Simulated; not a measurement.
**InSe (layers cut from the bulk crystal): band gap by G0W0 on PBE**

Wanted: the gap of InSe (layers cut from the bulk crystal) with a many-body correction, and the time that it takes.

Calculated with an electronic-structure code; PBE, then G0W0 on it, plane waves, PAW.

## Step 1: The starting structure

The cell holds 12 atoms: 6 Se and 6 In. Its edges and angles: a = 4.047 Å, b = 4.047 Å, c = 73.900 Å, α = 90.0°, β = 90.0°, γ = 120.0°. It derives from InSe. Regions: layer 1, 4 atoms (2 Se and 2 In); layer 2, 4 atoms (2 Se and 2 In); layer 3, 4 atoms (2 Se and 2 In). Vacuum lies along c.

The start is a generated structure, not a measured one. At the settings of the band run the largest force is still 0.08 eV/Å. The default PAW set here is soft_2. Its files were made with PBE. The Coulomb interaction is cut off across the vacuum.

## Step 2: Relaxing the structure

The structure is relaxed first.

This step: DFT, PBE-D3(BJ), plane waves, PAW.

File input.yaml:

```yaml
crystal:
  lattice:
    - [4.0473293151, 0.0, 0.0]
    - [-2.0236646575, 3.5050900044, 0.0]
    - [0.0, 0.0, 73.9]
  atoms:
    - { symbol: Se, position: [0.33333333, 0.66666666, 0.3419528474] }
    - { symbol: In, position: [0.66666667, 0.33333334, 0.358956825] }
    - { symbol: In, position: [0.66666667, 0.33333334, 0.3967662489] }
    - { symbol: Se, position: [0.33333333, 0.66666666, 0.4137702264] }
    - { symbol: Se, position: [0.66666667, 0.33333334, 0.4640874548] }
    - { symbol: In, position: [0.0, 0.0, 0.4810945082] }
    - { symbol: In, position: [0.0, 0.0, 0.5189054918] }
    - { symbol: Se, position: [0.66666667, 0.33333334, 0.5359125452] }
    - { symbol: Se, position: [0.33333333, 0.66666666, 0.5862297736] }
    - { symbol: In, position: [0.66666667, 0.33333334, 0.6032337511] }
    - { symbol: In, position: [0.66666667, 0.33333334, 0.641043175] }
    - { symbol: Se, position: [0.33333333, 0.66666666, 0.6580471526] }
  periodic: [true, true, false]
kpoints:
  mp_grid: { grid: [6, 6, 1] }
hamiltonian:
  xc: pbe
  dispersion: d3bj
scf:
  occupations: { method: fermi_dirac, width: 0.02 }
relax:
  f_tol: 0.01
  max_steps: 100
  cell: {}
```

Launch:

```
$ dft run input.yaml --threads 3 --pin off --max-ram 92160MiB --backend cuda --events-out ev --progress --plain --runs-dir out --devices 1 --max-vram 13GiB
```

Numbers of over 12 decimals in the logs are rounded to 6 here.

The program printed:

```text
GPUs: using 1 of 1 available (devices: 1).
Engine: dft, x86_64-unknown-linux-gnu
Pseudopotentials: kind: paw
Pseudopotential: Se, paw, valence charge 16, recommended cutoff 420 eV (normal), Se.paw
Pseudopotential: In, paw, valence charge 13, recommended cutoff 420 eV (normal), In.paw
Functional definition: PBE
  parameter kappa = 0.804
  parameter beta = 0.066725
  exchange = pbe_x(kappa = kappa, mu = beta*pi^2/3)
  correlation = pbe_c(beta = beta)
device memory: the entry about to start is reckoned to put 6.8 GiB on a device that reports 40.8 GiB free (of which the cap on the GPU budget leaves the run 13.0 GiB)
GPU FFT provider: cuFFT
GPU libraries: cuBLAS 13.8.2, cuFFT 12.4.0, cuSOLVER 12.3.4
Crystal: 12 atoms, lattice volume = 1048.364 Å³
Basis set: ecut = 420 eV, 20515 PW (Γ), exchange–correlation on 60×60×1000 points (8 copies of the dense FFT grid, shifted against one another)
Bands: 105, of which v1, the nominal top of the filled ones, is band 87 counted from 1 (86 counted from 0)
Symmetry: 12 space group operations
Space group: P-6m2 (ITA 187), of the structure as read, at distance tolerance 1.0e-4 Å
k-points: 7 of 36 (time reversal used)
Non-local potential: Se, projectors of the file, l = 0: 2, l = 1: 2, l = 2: 3, l = 3: 1
Non-local potential: In, projectors of the file, l = 0: 2, l = 1: 2, l = 2: 2, l = 3: 2
PAW form: soft (Blöchl's): semilocal exchange-correlation on the pseudo side does not see the compensation charge
PAW one-centre angular grid: Se, 590 points (default); XC on 64 Gauss nodes
PAW one-centre angular grid: In, 590 points (default); XC on 64 Gauss nodes
Initial density: superposition of atomic densities (neutral atoms: chi_scale 0, normalization atom), corrected by the library's trained network
Initial wavefunctions: pseudopotential atomic-orbital guess
GPU buffer pool allocated for 450000 grid points (all kernels)
GPU transforms: local potential and band sums: pruned to the plane-wave sphere, on 27×27×500
Functional: x = pbe(κ = 0.804, μ = 0.219515), c = pbe(β = 0.066725)
SCF iter   1: F=—  HF=-66410.812604 eV  |F-HF|=—  |Δ(HF+E_count)|=         —  Δρ=1.13e-3  dr2=4.19e-2  ethr=1.77e-3  ⟨swp⟩=9.1  Hψ=3463  notcnv=0  defer=14
preconditioner: auto → Resta (q_TF=auto, 2.023 Å⁻¹)  ε∞=1.8  [insulator: Δε(μ)=1.016 eV  Ē_g=13.871 eV  σ=0.020 eV  W_gap=1.00  n_scr=184 (ndim 8)  ℏωp=12.2 eV  f_vac=0.644  D(μ)=0.00/eV (n_scr^D=0)  ε∞_Penn≈1.8  vacuum switching on, ρ_ref=1.4e-2 e/Å³]
SCF iter   2: F=—  HF=-66410.815897 eV  |F-HF|=—  |Δ(HF+E_count)|=   3.29e-3  Δρ=7.60e-4  dr2=7.60e-2  ethr=2.41e-5  ⟨swp⟩=3.6  Hψ=1476  notcnv=0  defer=81
SCF iter   3: F=—  HF=-66410.809772 eV  |F-HF|=—  |Δ(HF+E_count)|=   6.12e-3  Δρ=3.90e-4  dr2=1.30e-2  ethr=2.41e-5  ⟨swp⟩=2.3  Hψ=804  notcnv=0  defer=81
SCF iter   4: F=—  HF=-66410.809289 eV  |F-HF|=—  |Δ(HF+E_count)|=   4.83e-4  Δρ=1.91e-4  dr2=5.75e-4  ethr=7.49e-6  ⟨swp⟩=2.9  Hψ=863  notcnv=0  defer=81
SCF iter   5: F=—  HF=-66410.808664 eV  |F-HF|=—  |Δ(HF+E_count)|=   6.26e-4  Δρ=7.78e-5  dr2=8.77e-5  ethr=3.30e-7  ⟨swp⟩=3.0  Hψ=1143  notcnv=0  defer=81
SCF iter   6: F=—  HF=-66410.809309 eV  |F-HF|=—  |Δ(HF+E_count)|=   6.46e-4  Δρ=3.18e-5  dr2=1.43e-5  ethr=5.04e-8  ⟨swp⟩=2.9  Hψ=1310  notcnv=0  defer=81
SCF iter   7: F=—  HF=-66410.809313 eV  |F-HF|=—  |Δ(HF+E_count)|=   3.11e-6  Δρ=1.15e-5  dr2=2.05e-6  ethr=8.19e-9  ⟨swp⟩=2.7  Hψ=1226  notcnv=0  defer=81
SCF iter   8: F=—  HF=-66410.809313 eV  |F-HF|=—  |Δ(HF+E_count)|=   5.33e-7  Δρ=2.84e-6  dr2=4.12e-7  ethr=1.18e-9  ⟨swp⟩=3.0  Hψ=1377  notcnv=0  defer=81
SCF iter   9: F=-66410.809313 eV  HF=-66410.809313 eV  |F-HF|=4.71e-8  |Δ(HF+E_count)|=   4.59e-8  Δρ=1.46e-6  dr2=7.05e-8  ethr=5.75e-11  ⟨swp⟩=6.0  Hψ=2687  notcnv=0
SCF 1 converged in 9 iterations: F = -66410.809313 eV  dr2 = 7.05e-8
  greatest PAW one-centre occupation: 1.000 electrons in one spin orbital (limit 2), on the Se atom at site 4 (counted from 0), in its partial waves of l = 2
relax step   1: F+E_penalty+E_count = -66410.80931299 eV  Δ(F+E_penalty+E_count) = +0.000e0 eV  max|allowed force component| = 2.465e-1 eV/Å  Δτ_max = 0.0000 Å  P = +0.160 N/m  Ω = 1048.364 Å³  fix = [c, alpha, beta]  reactions: c +0.000 N/m  (9 SCF iters, dr2 threshold 1.00e-7 eV, accepted)
[... from here on, the SCF cycles and remarks between the steps are left out ...]
relax step   2: F+E_penalty+E_count = -66410.82023892 eV  Δ(F+E_penalty+E_count) = -1.093e-2 eV  max|allowed force component| = 3.215e-1 eV/Å  Δτ_max = 0.1915 Å  P = -1.810 N/m  Ω = 1030.919 Å³  energy of the carried Pulay correction = +1.106e-3 eV  fix = [c, alpha, beta]  reactions: c -0.000 N/m  (9 SCF iters, dr2 threshold 1.20e-6 eV, accepted)
relax step   3: F+E_penalty+E_count = -66410.89444567 eV  Δ(F+E_penalty+E_count) = -7.421e-2 eV  max|allowed force component| = 4.963e-2 eV/Å  Δτ_max = 0.1937 Å  P = -0.350 N/m  Ω = 1035.356 Å³  energy of the carried Pulay correction = +8.219e-4 eV  fix = [c, alpha, beta]  reactions: c -0.000 N/m  (9 SCF iters, dr2 threshold 1.20e-6 eV, accepted)
relax step   4: F+E_penalty+E_count = -66410.92850497 eV  Δ(F+E_penalty+E_count) = -3.406e-2 eV  max|allowed force component| = 3.767e-2 eV/Å  Δτ_max = 0.1951 Å  P = +0.259 N/m  Ω = 1034.638 Å³  energy of the carried Pulay correction = +8.678e-4 eV  fix = [c, alpha, beta]  reactions: c +0.000 N/m  (10 SCF iters, dr2 threshold 1.54e-7 eV, accepted)
relax step   5: F+E_penalty+E_count = -66410.95015862 eV  Δ(F+E_penalty+E_count) = -2.165e-2 eV  max|allowed force component| = 2.224e-2 eV/Å  Δτ_max = 0.1944 Å  P = +0.304 N/m  Ω = 1036.508 Å³  energy of the carried Pulay correction = +7.484e-4 eV  fix = [c, alpha, beta]  reactions: c +0.000 N/m  (10 SCF iters, dr2 threshold 8.87e-8 eV, accepted)
relax step   6: F+E_penalty+E_count = -66410.95347061 eV  Δ(F+E_penalty+E_count) = -3.312e-3 eV  max|allowed force component| = 1.491e-2 eV/Å  Δτ_max = 0.1518 Å  P = +0.147 N/m  Ω = 1041.030 Å³  energy of the carried Pulay correction = +4.613e-4 eV  fix = [c, alpha, beta]  reactions: c +0.000 N/m  (10 SCF iters, dr2 threshold 3.09e-8 eV, accepted)
relax step   7: F+E_penalty+E_count = -66410.95410205 eV  Δ(F+E_penalty+E_count) = -6.314e-4 eV  max|allowed force component| = 3.422e-3 eV/Å  Δτ_max = 0.0399 Å  P = +0.045 N/m  Ω = 1041.662 Å³  energy of the carried Pulay correction = +4.213e-4 eV  fix = [c, alpha, beta]  reactions: c +0.000 N/m  (9 SCF iters, dr2 threshold 1.39e-8 eV, accepted)
relax step   8: F+E_penalty+E_count = -66410.95365099 eV  Δ(F+E_penalty+E_count) = +4.511e-4 eV  max|allowed force component| = 3.402e-3 eV/Å  Δτ_max = 0.0000 Å  P = +0.045 N/m  Ω = 1041.662 Å³  fix = [c, alpha, beta]  reactions: c +0.000 N/m  stress off target by 4.50e-2 N/m on what of the cell is left free  SCF on the basis re-selected at this cell (its energy is not comparable with the rows above)  (7 SCF iters)
basis re-selected at this cell: Δ(F+E_penalty+E_count) = +4.511e-4 eV, ΔP = -0.000 N/m vs the last step (what re-selecting the basis moved, of the pressure what is left beyond the Pulay correction that the steps carried, after the strain that the cell walked since its last selection, with what the two solves' SCF thresholds leave and, on support functions, any second-order correction that the steps lacked; it is no measure of the basis error at this ecutwfc). The dense FFT grid was sized anew with the basis: this SCF ran on 27×27×500 points, the steps before it on 30×30×500, so part of this shift can come from that change (see relax.cell in the input reference). [rest of the remark cut]
SCF converged after 7 iterations
Free energy (F): -66410.953651 eV
Harris-Foulkes:  -66410.953651 eV  (|F-HF|=1.46e-11)
Internal energy: -66410.953651 eV  (E = F + TS)
E sigma→0 (E₀):  -66410.953651 eV
Fermi energy:    -5.109161 eV
--- Per-component energies (eV) ---
  E_band       = -4909.517137
  E_kinetic    = 2166.624034
  E_local      = -2010171.998125  (includes V_loc(G=0)·N_el)
  E_nonlocal   = -1371.172224
  E_hartree    = 1003078.710210
  E_xc         = -1915.471883
  E_vxc        = -1182.526074  (∫ρ·V_xc dr)
  E_paw        = -36398.214430  (= ΣΔE_a)
  E_vpaw       = -507.861779  (= ΣTr[D̂ρ^β])
  E_aug_tail   = -0.003455  (compensation charges beyond the density's cutoff)
  E_ewald      = 978203.844791
  E_disp       = -3.272568  (pairwise vdW)
  E_smearing   = -0.000000  (= −TS)
  E_closure    = -0.000000  (closes the sum)
  Σ components = -66410.953651   (vs F -66410.953651, Δ=0.00e0)
--- Forces (eV/Å), atoms counted from 1 ---
  atom   1  Se     0.00000000     0.00000000     0.00034925
  atom   2  In     0.00000000    -0.00000000    -0.00275596
  atom   3  In    -0.00000000    -0.00000000     0.00235724
  atom   4  Se     0.00000000     0.00000000     0.00151111
  atom   5  Se     0.00000000     0.00000000    -0.00267247
  atom   6  In     0.00000000    -0.00000000    -0.00340235
  atom   7  In    -0.00000000    -0.00000000     0.00340235
  atom   8  Se     0.00000000     0.00000000     0.00267247
  atom   9  Se     0.00000000     0.00000000    -0.00151111
  atom  10  In     0.00000000    -0.00000000    -0.00235724
  atom  11  In     0.00000000    -0.00000000     0.00275596
  atom  12  Se     0.00000000     0.00000000    -0.00034925
  max |Σ_I F_I| component: 3.24e-17 eV/Å
--- 2D stress c σ (N/m, compression-positive) ---
        0.045020      -0.000000       0.000000
       -0.000000       0.045020       0.000000
        0.000000       0.000000       0.000000
  P = ½ c Tr σ = 0.0450 N/m
--- Band table (eV; the first three rows and the last of 7) ---
  k-point 0: bands = [... 83 lower, -6.3550, -6.3550, -6.0890, -5.5384, -4.6965, -4.1492, -3.7291, -3.1745, ... 14 higher]
  k-point 1: bands = [... 83 lower, -6.5941, -6.2063, -5.8835, -5.5692, -3.6056, -3.4457, -3.2570, -2.5364, ... 14 higher]
  k-point 2: bands = [... 83 lower, -7.0306, -6.4531, -6.3525, -6.2370, -3.6815, -3.6727, -3.4245, -3.4053, ... 14 higher]
  k-point 6: bands = [... 83 lower, -7.2453, -7.0905, -6.9740, -6.8617, -3.5441, -3.4294, -3.4049, -2.9373, ... 14 higher]
  ° read free of the cell's end (the report's vacuum.weakly_bound_levels)
--- Relaxed structure (7 steps of the walk, 7 accepted, 1 SCFs on fresh bases) ---
  F+E_penalty+E_count = -66410.95365099 eV   max|allowed force component| = 3.402e-3 eV/Å   (the final SCF, on the basis selected at the relaxed cell)
  cell:  # Å, volume = 1041.6622 Å³
    - [4.034372, -2.877504467843803e-11, 0.0]
    - [-2.017186, 3.493868, 0.0]
    - [0.0, 0.0, 73.9]
  atoms:
    - { symbol: Se, position: [0.333333, 0.666667, 0.351137] }
    - { symbol: In, position: [0.666667, 0.333333, 0.368596] }
    - { symbol: In, position: [0.666667, 0.333333, 0.406402] }
    - { symbol: Se, position: [0.333333, 0.666667, 0.423807] }
    - { symbol: Se, position: [0.666667, 0.333333, 0.463742] }
    - { symbol: In, position: [7.709882069497996e-18, 3.3923481353945367e-17, 0.481108] }
    - { symbol: In, position: [7.709882069497996e-18, 3.3923481353945367e-17, 0.518892] }
    - { symbol: Se, position: [0.666667, 0.333333, 0.536258] }
    - { symbol: Se, position: [0.333333, 0.666667, 0.576193] }
    - { symbol: In, position: [0.666667, 0.333333, 0.593598] }
    - { symbol: In, position: [0.666667, 0.333333, 0.631404] }
    - { symbol: Se, position: [0.333333, 0.666667, 0.648863] }
```

It took 31 s on 1 × NVIDIA H100 80GB HBM3 (shared by 6 runs) with 3 threads of AMD EPYC 7R13 (Zen 3), shared host; peak memory 1.2 GiB.

The steps of the relaxation:

```csv
step,energy less that of the first step (eV),largest force component (eV/Å),volume (Å³)
1,0.0000,0.2465,1048.36
2,-0.0109,0.3215,1030.92
3,-0.0851,0.0496,1035.36
4,-0.1192,0.0377,1034.64
5,-0.1408,0.0222,1036.51
6,-0.1442,0.0149,1041.03
7,-0.1448,0.0034,1041.66
8*,-0.1443,0.0034,1041.66
```

Relaxation steps marked * repeat the geometry before them on a plane-wave basis chosen anew for their cell, so energy and pressure can jump there.

Forces are held to the 12 operations that the run works with; a distortion that breaks them can't arise in this run.

```csv
cell as run,before,after,change
a (Å),4.047,4.034,-0.3 %
b (Å),4.047,4.034,-0.3 %
```

The atoms that moved most (Å, along periodic axes as changes of fractional coordinates times the final cell, across vacuum about the mean position):

```csv
atom,dx,dy,dz,length
Se9,0.000,0.000,-0.742,0.742
Se4,0.000,0.000,0.742,0.742
In11,0.000,0.000,-0.712,0.712
In2,0.000,0.000,0.712,0.712
In10,0.000,0.000,-0.712,0.712
In3,0.000,0.000,0.712,0.712
Se12,0.000,0.000,-0.679,0.679
Se1,0.000,0.000,0.679,0.679
```

The program's warnings for this run: band table not solved further.

[end of part 1 of 3]

[Paths, hosts, dates, memory and timing lines, banners, echoed tables and standing remarks are left out of the program output.]

[Logs are printed without paths, hosts, clocks, repeated set-up lines and the standing remarks that a program may print on its own settings, such as how far it seeks lower states.]

[Runs of the session that timed out or met a known fault of the program may be left out.]

[Cells called generated may have been cut or substituted from an entry of the Crystallography Open Database or the Materials Project.]

[Hosts, paths, dates, database ids (printed as entryN), source tags and the programs' standing remarks are cut or masked in the printed files.]
